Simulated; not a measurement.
# The interstitial F_i (void) in Al2O3 (R-3c) at charge −1

Aim: the structure, spin and electronic states of F_i (void) in Al2O3 (R-3c) with charge −1. The model is a cell of 80 host atoms with 1 F put in.

Calculated with an electronic-structure code; plane-wave PAW DFT, PBEsol; relaxation and single points of a defect supercell at fixed charge in a uniform background.

**1. The structure**

The cell holds 81 atoms: 32 Al, 48 O and 1 F. Its edges and angles: a = 10.278 Å, b = 10.278 Å, c = 10.278 Å, α = 55.3°, β = 55.3°, γ = 55.3°. It derives from Al2O3 (space group R-3c). Nearest the centre at fractional (0.495, 0.496, 0.009): F81 at 0.00 Å, Al63 at 1.93 Å, Al12 at 1.93 Å, O47 at 1.93 Å, O10 at 1.93 Å, O59 at 1.98 Å, O28 at 1.98 Å, O75 at 2.04 Å. The cell carries charge −1.

Structure file:

```xyz
81
Lattice="4.7733 2.7559 8.6752 -4.7733 2.7559 8.6752 0.0000 -5.5117 8.6752" Properties=species:S:1:pos:R:3 pbc="T T T"
Al    0.0000    0.0000    8.4317
Al    0.0000    0.0000   11.0876
Al    0.0000    0.0000    1.9253
Al    0.0000    0.0000    4.5811
O     0.9268   -1.3779    5.4220
O     1.6567    0.1137    7.5908
O    -1.6567   -0.1137    5.4220
O     0.7299    1.4916    5.4220
O    -0.7299   -1.4916    7.5908
O    -0.9268    1.3779    7.5908
Al    0.0000   -2.7559   12.7694
Al    0.0000   -2.7559   15.4252
Al    0.0000   -2.7559    6.2629
Al    0.0000   -2.7559    8.9188
O     0.9268   -4.1338    9.7597
O     1.6567   -2.6422   11.9285
O    -1.6567   -2.8696    9.7597
O     0.7299   -1.2642    9.7597
O    -0.7299   -4.2475   11.9285
O    -0.9268   -1.3779   11.9285
Al   -2.3867    1.3779   12.7694
Al   -2.3867    1.3779   15.4252
Al   -2.3867    1.3779    6.2629
Al   -2.3867    1.3779    8.9188
O    -1.4598    0.0000    9.7597
O    -0.7299    1.4916   11.9285
O    -4.0434    1.2642    9.7597
O    -1.6567    2.8696    9.7597
O    -3.1166   -0.1137   11.9285
O    -3.3135    2.7559   11.9285
Al   -2.3867   -1.3779   17.1070
Al   -2.3867   -1.3779   19.7628
Al   -2.3867   -1.3779   10.6005
Al   -2.3867   -1.3779   13.2564
O    -1.4598   -2.7559   14.0973
O    -0.7299   -1.2642   16.2661
O    -4.0434   -1.4916   14.0973
O    -1.6567    0.1137   14.0973
O    -3.1166   -2.8696   16.2661
O    -3.3135    0.0000   16.2661
Al    2.3867    1.3779   12.7694
Al    2.3867    1.3779   15.4252
Al    2.3867    1.3779    6.2629
Al    2.3867    1.3779    8.9188
O     3.3135    0.0000    9.7597
O     4.0434    1.4916   11.9285
O     0.7299    1.2642    9.7597
O     3.1166    2.8696    9.7597
O     1.6567   -0.1137   11.9285
O     1.4598    2.7559   11.9285
Al    2.3867   -1.3779   17.1070
Al    2.3867   -1.3779   19.7628
Al    2.3867   -1.3779   10.6005
Al    2.3867   -1.3779   13.2564
O     3.3135   -2.7559   14.0973
O     4.0434   -1.2642   16.2661
O     0.7299   -1.4916   14.0973
O     3.1166    0.1137   14.0973
O     1.6567   -2.8696   16.2661
O     1.4598    0.0000   16.2661
Al    0.0000    2.7559   17.1070
Al    0.0000    2.7559   19.7628
Al    0.0000    2.7559   10.6005
Al    0.0000    2.7559   13.2564
O     0.9268    1.3779   14.0973
O     1.6567    2.8696   16.2661
O    -1.6567    2.6422   14.0973
O     0.7299    4.2475   14.0973
O    -0.7299    1.2642   16.2661
O    -0.9268    4.1338   16.2661
Al    0.0000    0.0000   21.4446
Al    0.0000    0.0000   24.1004
Al    0.0000    0.0000   14.9382
Al    0.0000    0.0000   17.5940
O     0.9268   -1.3779   18.4349
O     1.6567    0.1137   20.6037
O    -1.6567   -0.1137   18.4349
O     0.7299    1.4916   18.4349
O    -0.7299   -1.4916   20.6037
O    -0.9268    1.3779   20.6037
F    -0.0052    2.6795    8.6753
```

Screening for the image-charge correction: ε∞ = (3.29, 3.29, 3.26), ε0 = (9.66, 9.66, 11.75), from a response run on this crystal (DFPT, PBEsol) at that run's own cell.

The cell's shortest repeat is 9.5 Å.

**2. Relaxation, PBEsol**

Each atom starts 0.05 Å or so off its site in a random direction. Forces are taken at one point at (¼, ¼, ¼). The cell holds 1 electron more than the neutral one, with a uniform background that keeps it neutral on the whole.

Contents of qm1.relax/input.yaml:

```yaml
crystal:
  lattice:
    - [2.38665266, 1.37793456, 4.33762254]
    - [-2.38665266, 1.37793456, 4.33762254]
    - [0.0, -2.75586912, 4.33762254]
  atoms:
    - { symbol: Al, position: [0.6479532, 0.6479532, 0.6479532] }
    - { symbol: Al, position: [0.8520468, 0.8520468, 0.8520468] }
    - { symbol: Al, position: [0.1479532, 0.1479532, 0.1479532] }
    - { symbol: Al, position: [0.3520468, 0.3520468, 0.3520468] }
    - { symbol: O, position: [0.44416831, 0.05583169, 0.75] }
    - { symbol: O, position: [0.94416831, 0.25, 0.55583169] }
    - { symbol: O, position: [0.05583169, 0.75, 0.44416831] }
    - { symbol: O, position: [0.75, 0.44416831, 0.05583169] }
    - { symbol: O, position: [0.25, 0.55583169, 0.94416831] }
    - { symbol: O, position: [0.55583169, 0.94416831, 0.25] }
  supercell: [2, 2, 2]
  defects:
    - { interstitial: { symbol: F, position: [0.494839, 0.495925, 0.009237] } }
total_charge: -1
basis:
  ecutwfc: 420
  xc_grid: 2
hamiltonian:
  xc: pbesol
  pseudopotentials: { kind: paw, paw: { folder: soft_1 }, xc_functional: pbe }
kpoints:
  mp_grid: { grid: [1, 1, 1], shift: [0.25, 0.25, 0.25] }
scf:
  occupations: { method: fixed }
  max_iter: 80
output:
  forces: true
  charged_corrections: { epsilon: [3.29, 3.29, 3.26], static_epsilon: [9.66, 9.66, 11.75] }
relax:
  f_tol: 0.02
  max_steps: 80
  random_displacement: { amplitude: 0.05, seed: 7267 }
checkpoint:
  write: "../qm1.relax.run"
  compress: false
  write_wavefunctions: true
  write_every: 100000
```

On the command line:

```bash
$ dft run input.yaml --threads 4 --pin off --max-ram 7536MiB --backend cpu --events-out ev --progress --plain --runs-dir out
```

Numbers of over 12 decimals in the logs are rounded to 6 here.

The program printed:

```text
[... repeated set-up lines and file paths are left out, and long positions are rounded to six places ...]
Engine: dft, aarch64-unknown-linux-gnu
Pseudopotentials: kind: paw
Pseudopotential: Al, paw, valence charge 3, recommended cutoff 420 eV (normal), soft_1/Al.paw
Pseudopotential: O, paw, valence charge 6, recommended cutoff 420 eV (normal), soft_1/O.paw
Pseudopotential: F, paw, valence charge 7, recommended cutoff 420 eV (normal), soft_1/F.paw
Functional definition: PBEsol
  exchange = pbesol_x
  correlation = pbesol_c
Crystal: 81 atoms, lattice volume = 684.717 Å³
Basis set: ecut = 420 eV, 13355 PW (Γ), exchange–correlation on 144×144×144 points (8 copies of the dense FFT grid, shifted against one another)
Bands: 277, of which v1, the nominal top of the filled ones, is band 196 counted from 1 (195 counted from 0)
Symmetry: 1 space group operations
k-points: 1
Non-local potential: Al, projectors of the file, l = 0: 2, l = 1: 2, l = 2: 1
Non-local potential: O, projectors of the file, l = 0: 2, l = 1: 2, l = 2: 1
Non-local potential: F, projectors of the file, l = 0: 2, l = 1: 2, l = 2: 1
PAW form: soft (Blöchl's): semilocal exchange-correlation on the pseudo side does not see the compensation charge
PAW frozen core: Al, regenerated for the run's functional, and the local potential with it (the file was generated under x = pbe(κ = 0.804, μ = 0.219515), c = pbe(β = 0.066725))
PAW frozen core: O, regenerated for the run's functional, and the local potential with it (the file was generated under x = pbe(κ = 0.804, μ = 0.219515), c = pbe(β = 0.066725))
PAW frozen core: F, regenerated for the run's functional, and the local potential with it (the file was generated under x = pbe(κ = 0.804, μ = 0.219515), c = pbe(β = 0.066725))
PAW one-centre angular grid: Al, 110 points (default); XC on 64 Gauss nodes
PAW one-centre angular grid: O, 110 points (default); XC on 64 Gauss nodes
PAW one-centre angular grid: F, 110 points (default); XC on 64 Gauss nodes
Initial density: superposition of atomic densities (chi_scale 0.1, normalization cell, long waves kept (reshape's long-wave potential 0.45 eV rms))
Initial wavefunctions: pseudopotential atomic-orbital guess
Functional: x = pbesol(κ = 0.804, μ = 0.123457), c = pbesol(β = 0.046)
SCF iter   1: F=—  HF=-44637.489465 eV  |F-HF|=—  |Δ(HF+E_count)|=         —  Δρ=1.18e-1  dr2=9.14e1  ethr=3.10e-3  ⟨swp⟩=4.0  Hψ=845  notcnv=0  defer=79
preconditioner: auto → Resta (q_TF=auto, 2.486 Å⁻¹)  ε∞=3.4  [insulator: Δε(μ)=0.443 eV  Ē_g=18.206 eV  n_scr=174 (ndim 8)  ℏωp=28.1 eV  f_vac=0.000  ε∞_Penn≈3.4]
SCF iter   2: F=—  HF=-44613.230897 eV  |F-HF|=—  |Δ(HF+E_count)|=    2.43e1  Δρ=4.26e-2  dr2=6.62e0  ethr=3.10e-3  ⟨swp⟩=3.0  Hψ=493  notcnv=0  defer=79
SCF iter   3: F=—  HF=-44611.792911 eV  |F-HF|=—  |Δ(HF+E_count)|=    1.44e0  Δρ=2.08e-2  dr2=1.70e0  ethr=1.69e-3  ⟨swp⟩=2.0  Hψ=483  notcnv=0  defer=79
SCF iter   4: F=—  HF=-44611.517559 eV  |F-HF|=—  |Δ(HF+E_count)|=   2.75e-1  Δρ=5.78e-3  dr2=1.32e-1  ethr=4.34e-4  ⟨swp⟩=2.0  Hψ=483  notcnv=0  defer=79
SCF iter   5: F=—  HF=-44611.486170 eV  |F-HF|=—  |Δ(HF+E_count)|=   3.14e-2  Δρ=1.07e-3  dr2=4.36e-3  ethr=3.37e-5  ⟨swp⟩=3.0  Hψ=486  notcnv=0  defer=79
SCF iter   6: F=—  HF=-44611.490023 eV  |F-HF|=—  |Δ(HF+E_count)|=   3.85e-3  Δρ=3.61e-4  dr2=6.85e-4  ethr=1.11e-6  ⟨swp⟩=2.0  Hψ=401  notcnv=0  defer=79
SCF iter   7: F=—  HF=-44611.489998 eV  |F-HF|=—  |Δ(HF+E_count)|=   2.47e-5  Δρ=1.48e-4  dr2=1.16e-4  ethr=1.75e-7  ⟨swp⟩=2.0  Hψ=399  notcnv=0  defer=79
SCF iter   8: F=-44611.489997 eV  HF=-44611.489998 eV  |F-HF|=7.04e-7  |Δ(HF+E_count)|=   6.63e-7  Δρ=3.45e-5  dr2=7.78e-6  ethr=2.55e-9  ⟨swp⟩=3.0  Hψ=902  notcnv=0
SCF 1 converged in 8 iterations: F = -44611.489997 eV  dr2 = 7.78e-6
  greatest PAW one-centre occupation: 0.942 electrons in one spin orbital (limit 2), on the F atom at site 80 (counted from 0), in its partial waves of l = 0
relax step   1: F+E_penalty+E_count = -44611.48999694 eV  Δ(F+E_penalty+E_count) = +0.000e0 eV  max|allowed force component| = 6.331e0 eV/Å  Δτ_max = 0.0000 Å  (8 SCF iters, dr2 threshold 1.00e-5 eV, accepted)
[... the SCF cycles and remarks between the steps are left out from here to the last step ...]
relax step   2: F+E_penalty+E_count = -44615.66710938 eV  Δ(F+E_penalty+E_count) = -4.177e0 eV  max|allowed force component| = 2.553e0 eV/Å  Δτ_max = 0.1631 Å  (6 SCF iters, dr2 threshold 1.00e-4 eV, accepted)
relax step   3: F+E_penalty+E_count = -44616.80001226 eV  Δ(F+E_penalty+E_count) = -1.133e0 eV  max|allowed force component| = 1.831e0 eV/Å  Δτ_max = 0.1623 Å  (6 SCF iters, dr2 threshold 1.00e-4 eV, accepted)
relax step   4: F+E_penalty+E_count = -44617.01959336 eV  Δ(F+E_penalty+E_count) = -2.196e-1 eV  max|allowed force component| = 2.041e-1 eV/Å  Δτ_max = 0.0736 Å  (5 SCF iters, dr2 threshold 1.00e-4 eV, accepted)
relax step   5: F+E_penalty+E_count = -44617.02565171 eV  Δ(F+E_penalty+E_count) = -6.058e-3 eV  max|allowed force component| = 6.478e-3 eV/Å  Δτ_max = 0.0149 Å  (5 SCF iters, dr2 threshold 2.60e-6 eV, accepted)
iter 1 solved again at ethr=1.48e-10 eV; its pass at ethr=3.10e-3 eV (dr2=5.80e-7 eV) is discarded
SCF iter   1: F=—  HF=-44617.025705 eV  |F-HF|=—  |Δ(HF+E_count)|=         —  Δρ=1.06e-5  dr2=5.79e-7  ethr=1.48e-10  ⟨swp⟩=1.0  Hψ=629  notcnv=0  defer=78
SCF iter   2: F=-44617.025652 eV  HF=-44617.025652 eV  |F-HF|=7.81e-9  |Δ(HF+E_count)|=   5.33e-5  Δρ=2.77e-6  dr2=4.87e-8  ethr=2.55e-11  ⟨swp⟩=3.0  Hψ=903  notcnv=0
SCF 6 converged in 2 iterations: F = -44617.025652 eV  dr2 = 4.87e-8
relax step   6: F+E_penalty+E_count = -44617.02565203 eV  Δ(F+E_penalty+E_count) = -3.205e-7 eV  max|allowed force component| = 6.466e-3 eV/Å  Δτ_max = 0.0000 Å  (2 SCF iters, accepted)
NSCF: frozen V_eff on 1 k-points
the band table was solved once a step of the walk had ended and its energy, with any forces and stress, was formed, with the checks that follow a solve (1429 applications of the Hamiltonian). They found nothing against the state; [...]
SCF converged after 2 iterations
Free energy (F): -44617.025652 eV
Harris-Foulkes:  -44617.025652 eV  (|F-HF|=7.81e-9)
Internal energy: -44617.025652 eV  (E = F + TS)
E sigma→0 (E₀):  -44617.025652 eV
Fermi energy:    8.311390 eV
--- Per-component energies (eV) ---
  E_band       = 509.699611
  E_kinetic    = 9323.068378
  E_local      = -16204.528950  (includes V_loc(G=0)·N_el)
  E_nonlocal   = 2920.800627
  E_hartree    = 6152.451162
  E_xc         = -4769.636247
  E_vxc        = -5530.476370  (∫ρ·V_xc dr)
  E_paw        = -22381.782393  (= ΣΔE_a)
  E_vpaw       = -2304.103380  (= ΣTr[D̂ρ^β])
  E_aug_tail   = 0.038843  (compensation charges beyond the density's cutoff)
  E_ewald      = -19659.785784
  E_core_change = 2.348713  (= ΣΔE_core)
  E_smearing   = -0.000000  (= −TS)
  E_closure    = 0.000000  (closes the sum)
  E_deformation_potential = -18.690140  (in the stress; not in F)
  Σ components = -44617.025652   (vs F -44617.025652, Δ=0.00e0)
--- Forces (eV/Å), atoms counted from 1 ---
  atom   1  Al    -0.00164821     0.00243170     0.00119580
  atom   2  Al     0.00212665     0.00095911     0.00446507
  [... 7 atoms left out ...]
  atom  10  O     -0.00045326    -0.00474029     0.00438639
  [... 1 atom left out ...]
  atom  12  Al     0.00026648    -0.00051381    -0.00494378
  [... 15 atoms left out ...]
  atom  28  O     -0.00510438    -0.00280087    -0.00466209
  [... 7 atoms left out ...]
  atom  36  O     -0.00398839     0.00481405     0.00307878
  [... 10 atoms left out ...]
  atom  47  O      0.00362326    -0.00377872    -0.00610533
  [... 11 atoms left out ...]
  atom  59  O      0.00487405     0.00041225     0.00446855
  [... 3 atoms left out ...]
  atom  63  Al    -0.00023834    -0.00012144     0.00544403
  [... 11 atoms left out ...]
  atom  75  O      0.00162936     0.00598585    -0.00467095
  [... 5 atoms left out ...]
  atom  81  F     -0.00102458     0.00145286    -0.00000717
  max |Σ_I F_I| component: 8.62e-6 eV/Å
--- Charged-cell corrections in eV (Makov–Payne, q = -1.000 e, ε = [9.660, 9.660, 11.750]) ---
  F (periodic)     = -44617.025652  (uncorrected; the corrections below are reported, never added to it)
  E_corr1          = +0.228800  (monopole, q²α_M/2ε̄L, of the cell on which ε is isotropic)
  F Makov-Payne    = -44616.796852  (F + E_corr1; no measured alignment; for a localised charge, not one spread in a band: unchecked)
  no potential alignment in this run, which stands beside a crystal: run the host's input off dft write-host-input, and read the two finished runs by dft place-levels (neither reads a slab, a wire or a sheet, whose cell leaves a vacuum)
--- Band table (eV) ---
  k-point 0: bands = ["-14.1894", "-11.4127", "-10.9059", "-10.4922", [... 269 left out ...] "20.6986", "20.8002", "20.8002", "20.8338"]
--- Relaxed structure (6 steps of the walk, 6 accepted, 0 SCFs on fresh bases) ---
  F+E_penalty+E_count = -44617.02565203 eV   max|allowed force component| = 6.466e-3 eV/Å
  atoms:
    - { symbol: Al, position: [0.322760, 0.322753, 0.327447] }
    - { symbol: Al, position: [0.428001, 0.423946, 0.428374] }
    [... 7 atoms left out ...]
    - { symbol: O, position: [0.256092, 0.464905, 0.140872] }
    [... 1 atom left out ...]
    - { symbol: Al, position: [0.430317, 0.430539, 0.930753] }
    [... 15 atoms left out ...]
    - { symbol: O, position: [0.358881, 0.743374, 0.035019] }
    [... 7 atoms left out ...]
    - { symbol: O, position: [0.464693, 0.640633, 0.756606] }
    [... 10 atoms left out ...]
    - { symbol: O, position: [0.534658, 0.359062, 0.243628] }
    [... 11 atoms left out ...]
    - { symbol: O, position: [0.640461, 0.256341, 0.965060] }
    [... 3 atoms left out ...]
    - { symbol: Al, position: [0.568965, 0.569184, 0.069411] }
    [... 11 atoms left out ...]
    - { symbol: O, position: [0.743134, 0.534846, 0.859301] }
    [... 5 atoms left out ...]
    - { symbol: F, position: [0.499634, 0.499766, 0.000186] }
```

Elapsed: 52 s, on 4 threads of Arm Neoverse V1, shared host; peak memory 1.4 GiB.

Relaxation path:

```
step  energy less that of the first step (eV)  largest force component (eV/Å)
   1                                   0.0000                          6.3306
   2                                  -4.1771                          2.5529
   3                                  -5.3100                          1.8310
   4                                  -5.5296                          0.2041
   5                                  -5.5357                          0.0065
   6                                  -5.5357                          0.0065
```

The atoms that moved most (Å, from the sites as typed, ahead of the random displacement, the mean shift of all atoms taken out):

```
atom      dx      dy      dz  length
 O47   0.109  -0.143   0.111   0.211
 O10  -0.069  -0.167  -0.110   0.211
 O59   0.178   0.023  -0.110   0.211
 O28  -0.178  -0.024   0.110   0.210
 O75   0.068   0.164   0.110   0.209
 O36  -0.109   0.141  -0.110   0.209
Al63   0.000  -0.001  -0.121   0.121
Al12   0.000  -0.001   0.121   0.121
```

The largest force component ends at 0.0065 eV/Å, within the tolerance of 0.02 eV/Å. The energy fell by 5.54 eV, counted from the randomly displaced start.

Neighbours of F81 at the end:

```
atom  distance (Å)
Al63         1.804
Al12         1.804
 O47         2.191
 O10         2.191
 O59         2.191
 O28         2.191
 O75         2.191
 O36         2.191
```

[end of part 1 of 2]

[Logs are printed without paths, hosts, clocks, repeated set-up lines and the standing remarks that a program may print on its own settings, such as how far it seeks lower states.]

[Hosts, paths, dates, database ids (printed as entryN), source tags and the programs' standing remarks are cut or masked in the printed files.]

[A defect's name tells the site on which it was built; relaxed atoms can leave that site.]

[For some hosts the program warned that the k-mesh of the response run may be too coarse for force constants and the static dielectric constant; such warnings are not shown here.]
